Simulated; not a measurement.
# Magnetic state of SrLaMnO4 from several starts

Wanted: the moments of SrLaMnO4 and the energy of each order that was tried.

Program: an electronic-structure code. Level of theory: PBEsol; plane-wave spin-polarised DFT, collinear, default PAW files, self-consistent single point. Results are calculated unless marked as measured.

Most raw output is cut from this account.

### Step 1. The starting structure

Symmetry: I4mm, No. 107, tetragonal system. The conventional cell has a = 3.890 Å, b = 3.890 Å, c = 12.867 Å, α = 90.00°, β = 90.00°, γ = 90.00°. Nearest to Sr lie 9 O at 2.43 to 2.78 Å. Nearest to La lie 9 O at 2.32 to 2.77 Å. Nearest to Mn lie 6 O at 1.95 to 2.23 Å. Nearest to O lie 2 Mn at 1.95 Å and 2 La at 2.63 Å and 2 Sr at 2.73 Å. Nearest to O lie 1 Mn at 2.20 Å and 1 Sr at 2.43 Å and 4 La at 2.77 Å. Nearest to O lie 1 Mn at 2.23 Å and 1 La at 2.32 Å and 4 Sr at 2.78 Å. Farther neighbours and most contacts between anions are not listed.

### Step 2. Order 1, typed as ferro +

The first start has every moment pointing the same way.

input.yaml

```yaml
crystal:
  lattice:
    - [-1.9448635, 1.9448635, 6.433409]
    - [1.9448635, -1.9448635, 6.433409]
    - [1.9448635, 1.9448635, -6.433409]
  atoms:
    - { symbol: Sr, position: [0.643203, 0.643203, 0.0] }
    - { symbol: La, position: [0.3565635, 0.3565635, 0.0] }
    - { symbol: Mn, position: [0.0028305, 0.0028305, 0.0], spin: 4.5 }
    - { symbol: O, position: [0.994427, 0.494427, 0.5] }
    - { symbol: O, position: [0.494427, 0.994427, 0.5] }
    - { symbol: O, position: [0.832193, 0.832193, 0.0] }
    - { symbol: O, position: [0.1763585, 0.1763585, 0.0] }
magnetization:
  spin_polarized: true
kpoints:
  mp_grid: { grid: [8, 8, 8] }
hamiltonian:
  xc: pbesol
scf:
  occupations: { method: fermi_dirac, width: 0.02 }
  lower_state_search: "off"
checkpoint:
  write: ground.run
  compress: false
  write_wavefunctions: false
  write_every: 100000
```

Launch:

```sh
> dft run input.yaml --threads 4 --pin off --max-ram 8192MiB --backend cpu --events-out ev --progress --plain --runs-dir out
```

Elapsed: 19 s, on 4 threads of Arm Neoverse V1, shared host; peak memory 0.62 GiB.

Site moment by atom:

| atom | site moment (μB) |
| --- | --- |
| Sr1 | 0.00 |
| La2 | 0.01 |
| Mn3 | 3.19 |
| O4 | 0.07 |
| O5 | 0.07 |
| O6 | 0.03 |
| O7 | 0.04 |

The run ends ferromagnetic, with moments up to 3.19 μB.

### Step 3. Run 2 (antiferro q=(0,0,1/2) +−)

Wavevectors q are in fractions of the reciprocal vectors of the first cell as typed.

Opposed moments come next; the k mesh has the same density, so that energies compare.

The cell is doubled to 14 atoms to hold this order.

input.yaml

```yaml
crystal:
  lattice:
    - [-1.9448635, 1.9448635, 6.433409]
    - [1.9448635, -1.9448635, 6.433409]
    - [3.889727, 3.889727, -12.866818]
  atoms:
    - { symbol: Sr, position: [0.643203, 0.643203, 0.0] }
    - { symbol: Sr, position: [0.643203, 0.643203, 0.5] }
    - { symbol: La, position: [0.3565635, 0.3565635, 0.0] }
    - { symbol: La, position: [0.3565635, 0.3565635, 0.5] }
    - { symbol: Mn, position: [0.0028305, 0.0028305, 0.0], spin: 4.5 }
    - { symbol: Mn, position: [0.0028305, 0.0028305, 0.5], spin: -4.5 }
    - { symbol: O, position: [0.994427, 0.494427, 0.25] }
    - { symbol: O, position: [0.994427, 0.494427, 0.75] }
    - { symbol: O, position: [0.494427, 0.994427, 0.25] }
    - { symbol: O, position: [0.494427, 0.994427, 0.75] }
    - { symbol: O, position: [0.832193, 0.832193, 0.0] }
    - { symbol: O, position: [0.832193, 0.832193, 0.5] }
    - { symbol: O, position: [0.1763585, 0.1763585, 0.0] }
    - { symbol: O, position: [0.1763585, 0.1763585, 0.5] }
magnetization:
  spin_polarized: true
kpoints:
  mp_grid: { grid: [8, 8, 4] }
hamiltonian:
  xc: pbesol
scf:
  occupations: { method: fermi_dirac, width: 0.02 }
  lower_state_search: "off"
checkpoint:
  write: ground.run
  compress: false
  write_wavefunctions: false
  write_every: 100000
```

Elapsed: 36 s, on 4 threads; peak memory 1.2 GiB; 2.3 min of CPU time.

Site moment by atom:

| atom | site moment (μB) |
| --- | --- |
| Sr1 | 0.00 |
| Sr2 | 0.00 |
| La3 | 0.01 |
| La4 | -0.01 |
| Mn5 | 2.97 |
| Mn6 | -2.97 |
| O7 | 0.00 |
| O8 | 0.00 |
| O9 | 0.00 |
| O10 | 0.00 |
| O11 | 0.05 |
| O12 | -0.05 |
| O13 | 0.05 |
| O14 | -0.05 |

The run ends antiferromagnetic, with moments up to 2.97 μB, 20.5 meV an atom above the first run in free energy.

### Step 4. Start 3: antiferro q=(0,1/2,0) +−

A self-consistent run from these starting moments shows which magnetic state they lead to.

This order needs a doubled cell of 14 atoms.

This run holds the same structure in another cell (b 6.997 → 13.993 Å, c 13.993 → 6.997 Å).

input.yaml

```yaml
crystal:
  lattice:
    - [-1.9448635, 1.9448635, 6.433409]
    - [3.889727, -3.889727, 12.866818]
    - [1.9448635, 1.9448635, -6.433409]
  atoms:
    - { symbol: Sr, position: [0.643203, 0.3216015, 0.0] }
    - { symbol: Sr, position: [0.643203, 0.8216015, 0.0] }
    - { symbol: La, position: [0.3565635, 0.17828175, 0.0] }
    - { symbol: La, position: [0.3565635, 0.67828175, 0.0] }
    - { symbol: Mn, position: [0.0028305, 0.00141525, 0.0], spin: 4.5 }
    - { symbol: Mn, position: [0.0028305, 0.50141525, 0.0], spin: -4.5 }
    - { symbol: O, position: [0.994427, 0.2472135, 0.5] }
    - { symbol: O, position: [0.994427, 0.7472135, 0.5] }
    - { symbol: O, position: [0.494427, 0.4972135, 0.5] }
    - { symbol: O, position: [0.494427, 0.9972135, 0.5] }
    - { symbol: O, position: [0.832193, 0.4160965, 0.0] }
    - { symbol: O, position: [0.832193, 0.9160965, 0.0] }
    - { symbol: O, position: [0.1763585, 0.08817925, 0.0] }
    - { symbol: O, position: [0.1763585, 0.58817925, 0.0] }
magnetization:
  spin_polarized: true
kpoints:
  mp_grid: { grid: [8, 4, 8] }
hamiltonian:
  xc: pbesol
scf:
  occupations: { method: fermi_dirac, width: 0.02 }
  lower_state_search: "off"
checkpoint:
  write: ground.run
  compress: false
  write_wavefunctions: false
  write_every: 100000
```

Run time: 47 s. Hardware: 4 threads; peak memory 1.6 GiB.

Site moment by atom:

| atom | site moment (μB) |
| --- | --- |
| Sr1 | 0.00 |
| Sr2 | 0.00 |
| La3 | 0.01 |
| La4 | -0.01 |
| Mn5 | 3.08 |
| Mn6 | -3.08 |
| O7 | 0.00 |
| O8 | 0.00 |
| O9 | -0.06 |
| O10 | 0.06 |
| O11 | -0.04 |
| O12 | 0.04 |
| O13 | 0.04 |
| O14 | -0.04 |

The run ends antiferromagnetic, with moments up to 3.08 μB, 9.73 meV an atom above the first run in free energy.

### Step 5. Ranking

Lowest of the starts tried; no proof of the ground state. Ranking, by row:

| typed order | final state | order kept | energy over the lowest (meV an atom) | energy (meV a magnetic atom) | largest moment (μB) | net moment (μB a cell) | atoms |
| --- | --- | --- | --- | --- | --- | --- | --- |
| ferro + | ferromagnetic | yes | 0 | 0 | 3.188 | 3.999 | 7 |
| antiferro q=(0,1/2,0) +- | antiferromagnetic | yes | 9.734 | 68.14 | 3.084 | 0 | 14 |
| antiferro q=(0,0,1/2) +- | antiferromagnetic | yes | 20.48 | 143.3 | 2.968 | 0 | 14 |

### Step 6. Do the couplings give these energies?

Couplings from a run on the lowest state (constrained moments), the nearest shells, then any above a tenth of the largest J:

| pair | distance (Å) | mean J (meV) | range within the shell (meV) |
| --- | --- | --- | --- |
| Mn–Mn | 3.89 | 4.45 | 0 |
| Mn–Mn | 5.50 | -0.331 | 0 |
| Mn–Mn | 7.00 | 0.130 | 0 |
| Mn–Mn | 7.78 | 0.348 | 0 |
| Mn–Mn | 8.70 | -0.0226 | 0 |
| Mn–Mn | 8.90 | -0.0297 | 0 |
| Mn–Mn | 10.46 | 0.00553 | 0 |
| Mn–Mn | 11.00 | 0.0191 | 0 |

With E = −Σ J e·e over ordered pairs, summed pair by pair out to 11.67 Å, the orders cost (meV a magnetic atom):

| typed order | self-consistent | from the couplings |
| --- | --- | --- |
| ferro + | 0.0 | 0.0 |
| antiferro q=(0,1/2,0) +- | 68.1 | 14.4 |
| antiferro q=(0,0,1/2) +- | 143.3 | 33.4 |

### Step 7. What came out

| Quantity | Value |
| --- | --- |
| lowest state found | ferromagnetic (typed ferro +) |
| largest site moment in that state | 3.19 μB |
| net moment a cell in that state | 4 μB |
| next state | antiferromagnetic, 68.1 meV a magnetic atom higher |

What this shows: Of the runs that finished, the ferromagnetic state from the start «ferro +» lies lowest, with moments up to 3.19 μB, 68 meV a magnetic atom below the next, an antiferromagnetic state. The couplings rank the orders as the self-consistent runs do; the largest miss is 110 meV, on an order at 143 meV.

What this leaves open: Only free energies at a smearing of 0.02 eV are compared; with states at the Fermi level the differences shift at zero width. Only 3 distinct end states were reached, which is no proof of the ground state: further patterns and wavevectors are not in the ranking. The cell is a computed entry of a database, at its computed volume; whether it is the phase that this substance takes at low temperature was not checked, so the results belong to this structure alone. The program's own search for lower states was off in the run that this rests on.

[Logs and program files are shortened in this print: banners, set-up blocks, solver, clock and traceback lines can be left out without a mark of their own.]

[Logs are printed without paths, hosts, clocks, repeated set-up lines and the standing remarks that a program may print on its own settings, such as how far it seeks lower states.]

[Hosts, paths, dates, database ids (printed as entryN), source tags and the programs' standing remarks are cut or masked in the printed files.]

[Where a cell is said to come from a database of computed structures, the database is the Materials Project.]
